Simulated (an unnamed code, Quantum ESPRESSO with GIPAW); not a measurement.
# Si7BaMgO16: from melt to NMR spectrum, part 2 of 2

LAMMPS, the unnamed code and Quantum ESPRESSO with GIPAW; PBE.

So far. Step 1 (Field gradients): ELF in the ac plane at fractional y = 0.973, with atoms of Si and Mg and O within 0.2 Å of it. It is the smooth field of the valence electrons, not physical close to the nuclei.

**3. Shieldings**

Level of this step: DFT, PBE, plane-wave PAW (pslibrary 1.0.0 recipes), scalar-relativistic, GIPAW shieldings (Quantum ESPRESSO with GIPAW).

Linear response to a magnetic field of long wavelength gives the induced current, and from it the shielding tensor of every atom at once.

nmr.in

```
&inputgipaw
  job = 'nmr'
  prefix = 'x'
  tmp_dir = './tmp/'
  restart_mode = 'from_scratch'
  verbosity = 'low'
  q_gipaw = 0.01
  spline_ps = .true.
  conv_threshold = 1.0d-12
  use_nmr_macroscopic_shape = .false.
  pawproj(1) = .true.
  pawproj(2) = .true.
  pawproj(3) = .true.
  pawproj(4) = .true.
/
```

Run with:

```bash
mpirun -np 4 gipaw.x -in nmr.in > nmr.out
```

The log of the run:

```text
[banner, memory and clock lines left out]
[a note of our patched build left out]

     Parallelizing q-star over 1 images

     IMPORTANT: XC functional enforced from input :
     Exchange-correlation= PBE
                           (   1   4   3   4   0   0   0)
     Any further DFT definition will be discarded
     Please, verify this is what you really want

     In Ba.pbe-spn-kjpaw_psl.1.0.0-gipaw.UPF the largest augmentation function (projectors 4 and 5, L = 2) is 15.9 times
     as large as its charge; the limit is 4.5
     Functions over the limit replaced by smooth ones with the moment of the charge, as in the saved run: 4

     Check: negative core charge=   -0.000004
[...]
projs nearly linearly dependent: l=0  n1,n2= 1, 2  s=  0.99046270
[...]
alpha_pv=    145.5640 eV

     spline_ps is .false., expect some extrapolation errors

     q-space interpolation up to    72.00 Rydberg

     GIPAW job: nmr
     NMR macroscopic correction: no
[...]
Computing the magnetic susceptibility     isolve=0    ethr=  0.1000E-11
     Starting from scratch
     k-point #    1 of     4      pool #  1
[...]
End of magnetic susceptibility calculation

     f-sum rule (1st term):
          -135.7592         -0.0012          0.0143
            -0.0012       -135.7312         -0.0069
             0.0146         -0.0070       -135.7502

     f-sum rule (2nd term):
            -2.5719          0.0011         -0.0088
             0.0010         -2.5805          0.0054
            -0.0090          0.0055         -2.5736

     f-sum rule (should be  -138.3384):
          -138.3311         -0.0001          0.0055
            -0.0002       -138.3117         -0.0015
             0.0056         -0.0015       -138.3238

[... susceptibilities left out ...]
     Contributions to the NMR chemical shifts: -------------------------------

     Macroscopic shape contribution in ppm:                    0.00
             0.0000          0.0000          0.0000
             0.0000          0.0000          0.0000
             0.0000          0.0000          0.0000

     Core contribution in ppm:

     Atom  1  Si  pos: (  0.900262  0.864336  0.936479)  core sigma:         837.79
     Atom  2  Si  pos: (  0.280272  0.268285  0.218981)  core sigma:         837.79
     Atom  3  Si  pos: (  0.800033  0.622859  0.284322)  core sigma:         837.79
     Atom  4  Si  pos: (  0.241949  0.758463  0.620996)  core sigma:         837.79
     Atom  5  Si  pos: (  0.502819 -0.023584  0.901501)  core sigma:         837.79
     Atom  6  Si  pos: (  0.856959  0.208042  0.327402)  core sigma:         837.79
     Atom  7  Si  pos: (  0.220089  0.681086  0.222315)  core sigma:         837.79
     Atom  8  Ba  pos: (  0.545468  0.408355  0.603475)  core sigma:        6129.78
     Atom  9  Mg  pos: (  0.539181  0.926849  0.435262)  core sigma:         412.82
     Atom 10  O   pos: (  0.272629  0.567264  0.691633)  core sigma:         271.07
     Atom 11  O   pos: (  0.283057  0.778056  0.405640)  core sigma:         271.07
     Atom 12  O   pos: (  0.309188  0.800564  0.067881)  core sigma:         271.07
     Atom 13  O   pos: (  0.074560  0.218076  0.246550)  core sigma:         271.07
     Atom 14  O   pos: (  0.409169 -0.050340  0.706659)  core sigma:         271.07
[...]
Atom 25  O   pos: (  0.882261  0.673842  1.033178)  core sigma:         271.07

     Bare contribution in ppm:

     Atom  1  Si  pos: (  0.900262  0.864336  0.936479)  bare sigma:         -25.92
[...]
Atom  2  Si  pos: (  0.280272  0.268285  0.218981)  bare sigma:         -25.96
[...]
Atom  3  Si  pos: (  0.800033  0.622859  0.284322)  bare sigma:         -26.32
[...]
Atom  4  Si  pos: (  0.241949  0.758463  0.620996)  bare sigma:         -26.14
[...]
Atom  1  Si  pos: (  0.900262  0.864336  0.936479)  Total sigma:         434.71
[...]
Si      1    anisotropy:     19.66    eta:    0.3014
[...]
Atom  2  Si  pos: (  0.280272  0.268285  0.218981)  Total sigma:         427.40
[...]
Si      2    anisotropy:     86.48    eta:    0.2281
[...]
Atom  3  Si  pos: (  0.800033  0.622859  0.284322)  Total sigma:         425.22
[...]
Si      3    anisotropy:     73.16    eta:    0.1644
[...]
Atom  4  Si  pos: (  0.241949  0.758463  0.620996)  Total sigma:         415.68
[...]
Si      4    anisotropy:    141.69    eta:    0.1503
[...]
Atom  5  Si  pos: (  0.502819 -0.023584  0.901501)  Total sigma:         427.58
[...]
Si      5    anisotropy:    -20.93    eta:    0.9792
[...]
Atom  6  Si  pos: (  0.856959  0.208042  0.327402)  Total sigma:         433.21
[...]
Si      6    anisotropy:     88.28    eta:    0.3123
[...]
Atom  7  Si  pos: (  0.220089  0.681086  0.222315)  Total sigma:         441.88
[...]
Si      7    anisotropy:     23.37    eta:    0.6050
[...]
Atom  8  Ba  pos: (  0.545468  0.408355  0.603475)  Total sigma:        5231.88
[...]
Ba      8    anisotropy:    390.97    eta:    0.7449
[...]
Atom  9  Mg  pos: (  0.539181  0.926849  0.435262)  Total sigma:         551.33
[...]
Mg      9    anisotropy:     40.36    eta:    0.3581
[...]
Atom 10  O   pos: (  0.272629  0.567264  0.691633)  Total sigma:          96.38
[...]
O      10    anisotropy:    172.15    eta:    0.1693
[...]
Atom 11  O   pos: (  0.283057  0.778056  0.405640)  Total sigma:         188.57
[...]
O      11    anisotropy:     63.45    eta:    0.2608
[...]
Atom 12  O   pos: (  0.309188  0.800564  0.067881)  Total sigma:         208.52
[...]
O      12    anisotropy:     78.44    eta:    0.2191
[...]
Atom 13  O   pos: (  0.074560  0.218076  0.246550)  Total sigma:         208.71
[...]
O      13    anisotropy:     90.26    eta:    0.1138
[...]
Atom 14  O   pos: (  0.409169 -0.050340  0.706659)  Total sigma:         193.24
[...]
O      14    anisotropy:     61.44    eta:    0.2428
[...]
Atom 15  O   pos: (  0.338913  0.198293  0.017752)  Total sigma:         193.26
[...]
O      15    anisotropy:     65.60    eta:    0.4595
[...]
Atom 16  O   pos: (  1.048678  0.855674  0.783361)  Total sigma:         207.79
[...]
O      16    anisotropy:     72.34    eta:    0.2266
[...]
Atom 17  O   pos: (  0.710178  0.904544  0.843692)  Total sigma:         202.66
[...]
O      17    anisotropy:     69.16    eta:    0.2782
[...]
Atom 18  O   pos: (  0.301924  0.484268  0.211087)  Total sigma:         210.42
[...]
O      18    anisotropy:     84.14    eta:    0.0422
[...]
Atom 19  O   pos: (  0.405271  0.188526  0.367554)  Total sigma:         161.67
[...]
O      19    anisotropy:     82.94    eta:    0.5114
[...]
Atom 20  O   pos: (  0.656516  0.694294  0.421602)  Total sigma:         162.03
[...]
O      20    anisotropy:     60.73    eta:    0.3033
[...]
Atom 21  O   pos: (  0.788404  0.408661  0.281610)  Total sigma:         199.95
[...]
O      21    anisotropy:     59.39    eta:    0.2772
[...]
Atom 22  O   pos: (  0.827328  0.091338  0.147488)  Total sigma:         205.01
[...]
O      22    anisotropy:     90.54    eta:    0.1713
[...]
Atom 23  O   pos: (  0.744199  0.135605  0.489075)  Total sigma:         161.73
[...]
O      23    anisotropy:     53.80    eta:    0.2382
[...]
Atom 24  O   pos: (  1.001494  0.681771  0.336061)  Total sigma:         208.55
[...]
O      24    anisotropy:     89.02    eta:    0.1167
[...]
Atom 25  O   pos: (  0.882261  0.673842  1.033178)  Total sigma:         196.85
[...]
O      25    anisotropy:     72.28    eta:    0.2035
[...]
```

This build of gipaw.x prints that it isn't audited and that its numbers are no references by themselves.

The f-sum rule, a check on cutoff and mesh, is missed by at most 0.027 electrons on its diagonal, or 0.001 an atom.

**4. Sites, surroundings and shifts**

To read the numbers as a spectroscopist would, each atom is sorted by its first and second neighbours.

To turn shieldings into shifts, lines fitted to measured solids are used. 29Si: δ = (307.6 − σ) / 1.246, zero at TMS, fitted to 11 measured sites in Al2Si2O5(OH)4, Al2SiO5, BaSiO3, Li2Si2O5, LiAlSi2O6, Mg3Si4O10(OH)2, Na2Si2O5, SiO2 and SrLi2SiO4 and others, with a scatter of 1.4 ppm (standard error over the points kept). Those crystals were relaxed in atoms and cell by the unnamed code on the PAW set used for this model (soft_1). The σ that goes into the line is σ_iso plus the shape term of a spherical sample, 7.2 ppm here. No line is used for 25Mg: fewer than four measured compounds were at hand. The silicon line rests on four-coordinate oxides alone. Of the shifts, some of 29Si (fitted from -108.5 to -68 ppm) lie beyond the fitted range, where the error can exceed the scatter.

The shieldings hold no macroscopic shape term. Neighbours count within bond cut-offs, each next neighbour once, also across a shared edge; Qn counts bridges to any network cation, and angles are those at anions between two network cations; modifiers count anions within a fixed reach (Li 2.6, Na and Ca 3.0, Sr 3.2, Ba 3.4, K 3.45 Å to O), and bonds to H stay out of an anion's mean; (×n) marks like atoms. Qn is a tetrahedron with n bridging anions; a number in brackets is a coordination number. C_Q is for 17O, 25Mg and 137Ba.

| atom | surroundings | further | mean bond (Å) | bridge angle (°) | σ_iso (ppm) | span (ppm) | δ_iso (ppm) | C_Q (MHz) | η_Q |
| --- | --- | --- | --- | --- | --- | --- | --- | --- | --- |
| Si1 | Q4 | next 4 Si | 1.627 | 146 | 434.7 | 21.6 | -107.8 | - | - |
| Si2 | Q3 | next 3 Si | 1.639 | 146 | 427.4 | 93.1 | -102.0 | - | - |
| Si3 | Q3 | next 3 Si | 1.632 | 150 | 425.2 | 77.2 | -100.2 | - | - |
| Si4 | Q3 | next 3 Si | 1.649 | 136 | 415.7 | 148.8 | -92.6 | - | - |
| Si5 | Q4 | next 4 Si | 1.633 | 143 | 427.6 | 27.8 | -102.1 | - | - |
| Si6 | Q3 | next 3 Si | 1.631 | 159 | 433.2 | 97.5 | -106.6 | - | - |
| Si7 | Q4 | next 4 Si | 1.628 | 154 | 441.9 | 28.1 | -113.6 | - | - |
| Ba8 | Ba[6] | - | 2.834 | - | 5232 | 488 | - | -116.0 | 0.36 |
| Mg9 | Mg[5] | - | 2.081 | - | 551.3 | 45.2 | - | 16.74 | 0.52 |
| O10 | non-bridging Si-O | near 1 Ba | 1.568 | - | 96.4 | 181.9 | - | -2.87 | 0.20 |
| O11 | bridging Si-O-Si | near 1 Mg | 1.662 | 137 | 188.6 | 69.0 | - | -5.57 | 0.66 |
| O12 | bridging Si-O-Si | - | 1.625 | 170 | 208.5 | 84.2 | - | -6.76 | 0.06 |
| O13 | bridging Si-O-Si | - | 1.627 | 158 | 208.7 | 93.7 | - | -6.46 | 0.03 |
| O14 | bridging Si-O-Si | near 1 Mg | 1.690 | 130 | 193.2 | 66.4 | - | -4.99 | 0.83 |
| O15 | bridging Si-O-Si | near 1 Ba | 1.658 | 129 | 193.3 | 75.7 | - | -5.33 | 0.64 |
| O16 | bridging Si-O-Si | - | 1.628 | 139 | 207.8 | 77.8 | - | -5.98 | 0.24 |
| O17 | bridging Si-O-Si | - | 1.630 | 144 | 202.7 | 75.6 | - | -6.13 | 0.21 |
| O18 | bridging Si-O-Si | - | 1.638 | 151 | 210.4 | 85.3 | - | -6.34 | 0.05 |
| O19 | non-bridging Si-O | near 1 Ba, 1 Mg | 1.597 | - | 161.7 | 97.1 | - | -3.72 | 0.58 |
| O20 | non-bridging Si-O | near 1 Ba, 1 Mg | 1.606 | - | 162.0 | 66.9 | - | -3.28 | 0.66 |
| O21 | bridging Si-O-Si | near 1 Ba | 1.641 | 155 | 200.0 | 64.9 | - | -6.05 | 0.06 |
| O22 | bridging Si-O-Si | - | 1.632 | 164 | 205.0 | 95.7 | - | -6.52 | 0.05 |
| O23 | non-bridging Si-O | near 1 Ba, 1 Mg | 1.598 | - | 161.7 | 58.1 | - | -3.67 | 0.53 |
| O24 | bridging Si-O-Si | - | 1.626 | 160 | 208.5 | 92.5 | - | -6.50 | 0.02 |
| O25 | bridging Si-O-Si | - | 1.638 | 134 | 196.9 | 77.2 | - | -5.58 | 0.40 |

Gathered by surroundings (P_Q = |C_Q| (1 + η²/3)^½):

| nucleus | surroundings | atoms | scale | mean (ppm) | range (ppm) | mean P_Q (MHz) |
| --- | --- | --- | --- | --- | --- | --- |
| 29Si | Q3 | 4 | δ_iso | -100.3 | -106.6 to -92.6 | - |
| 29Si | Q4 | 3 | δ_iso | -107.8 | -113.6 to -102.1 | - |
| 17O | non-bridging Si-O | 4 | σ_iso | 145.5 | 96.4 to 162.0 | 3.54 |
| 17O | bridging Si-O-Si | 12 | σ_iso | 202.0 | 188.6 to 210.4 | 6.15 |
| 25Mg | Mg[5] | 1 | σ_iso | 551.3 | - | 17.48 |
| 137Ba | Ba[6] | 1 | σ_iso | 5232 | - | 118.55 |

Simulated spectrum: 29Si MAS at 30 kHz, 18.8 T (159.2 MHz), lines broadened by 4 ppm; rigid lattice, with dipolar and J couplings left out.

δ (ppm), intensity and a bar:
```
    -75.7       0.00 
    -77.3       0.00 
    -78.8       0.00 
    -80.4       0.00 
    -82.0       0.01 
    -83.5       0.01 
    -85.1       0.01 
    -86.7       0.01 
    -88.2       0.03 #
    -89.8       0.11 ###
    -91.4       0.29 #########
    -92.6       0.38 ###########
    -93.0       0.37 ###########
    -94.5       0.21 ######
    -96.1       0.11 ###
    -97.7       0.19 ######
    -99.2       0.52 ################
   -100.8       0.92 ############################
   -101.6       1.00 ##############################
   -102.4       0.94 ############################
   -103.9       0.60 ##################
   -105.5       0.57 #################
   -107.1       0.73 ######################
   -107.2       0.73 ######################
   -108.6       0.55 ################
   -110.2       0.27 ########
   -111.8       0.27 ########
   -113.3       0.39 ############
   -113.6       0.39 ############
   -114.9       0.29 #########
   -116.5       0.11 ###
   -118.0       0.03 #
   -119.6       0.02 
   -121.2       0.01 
   -122.7       0.01 
   -124.3       0.01 
   -125.9       0.00 
   -127.4       0.00 
   -129.0       0.00 
   -130.4       0.00
```

Well-separated maxima, weaker and overlapping ones left out (ppm: height): -92.6: 0.38, -101.6: 1.00, -107.2: 0.73, -113.6: 0.39.

**5. Beside measured glasses**

The compositions differ from the model's, so these are comparisons of like units and no test of the model as a whole.

| nucleus | unit | quantity | model, mean | atoms | measured | in | source |
| --- | --- | --- | --- | --- | --- | --- | --- |
| 29Si | Q3 | δ_iso | -100.3 ppm | 4 | -92.3 ppm | 70 SiO2–8 MgO–10 CaO–12 Na2O | “Vibrational disorder and densification-induced homogenization of local elasticity in silicate glasses” (2021; pmc:8712522) |
| 29Si | Q4 | δ_iso | -107.8 ppm | 3 | -102.9 ppm | 70 SiO2–8 MgO–10 CaO–12 Na2O | “Vibrational disorder and densification-induced homogenization of local elasticity in silicate glasses” (2021; pmc:8712522) |

**6. Outcome**

```
non-bridging anions per network cation : 0.57
29Si in Q3                             : 4 atoms, mean δ_iso -100.3 ppm
29Si in Q4                             : 3 atoms, mean δ_iso -107.8 ppm
17O, non-bridging Si-O                 : 4 atoms, mean σ_iso 145.5 ppm, mean P_Q 3.54 MHz
17O, bridging Si-O-Si                  : 12 atoms, mean σ_iso 202.0 ppm, mean P_Q 6.15 MHz
25Mg, Mg with 5 neighbours             : 1 atom, mean σ_iso 551.3 ppm, mean P_Q 17.48 MHz
137Ba, Ba with 6 neighbours            : 1 atom, mean σ_iso 5232 ppm, mean P_Q 118.55 MHz
```

What this shows: The 25 atoms fall into 6 classes of surroundings; 29Si covers δ_iso -113.6 to -92.6 ppm over Q3 and Q4. The mean 29Si shift falls with the number of bridging anions, by 8 ppm per bridge from Q3 to Q4, the order on which Qn assignments rest. Non-bridging oxygens have smaller couplings than bridging ones (mean P_Q 3.5 against 6.1 MHz), as their bonds to the modifiers are more ionic. Over the 12 sites of class bridging Si-O-Si, σ_iso falls with the mean bond length, by 3.1 ppm for each 0.01 Å (correlation -0.80). Of the shifts compared, 29Si in Q3 lies farthest from the measured value, by 8.0 ppm, and 29Si in Q4 nearest, by 4.9 ppm. A cell this small, quenched at 50 K/ps, samples local units but gives no reliable shares of them. Strain and the lack of motion tend to raise the couplings of tetrahedral and modifier sites above measured ones. In tests on four oxide crystals this set-up gave field gradients 4 to 9 % above those of a second PAW code at oxygen, and 6 % below at Al in corundum. Spin-orbit coupling is missing, which matters for the heavy atoms and their light neighbours. Semilocal functionals place the empty d states of Ba too low, which deshields neighbouring O and F too much. The k mesh (2×2×2, shifted) is coarse and was not converged for this cell.

[Banner, clock, file and message-heading lines were taken out of the pw.x and gipaw.x logs.]

[Logs are printed without paths, hosts, clocks, repeated set-up lines and the standing remarks that a program may print on its own settings, such as how far it seeks lower states.]

[Hosts, paths, dates, database ids (printed as entryN), source tags and the programs' standing remarks are cut or masked in the printed files.]

[Where a shifted k mesh is named, it is that of the shielding runs; field gradients and relaxations by the unnamed code can have run on the unshifted mesh.]

[This study's Quantum ESPRESSO runs used a patched development version (8.0dev).]
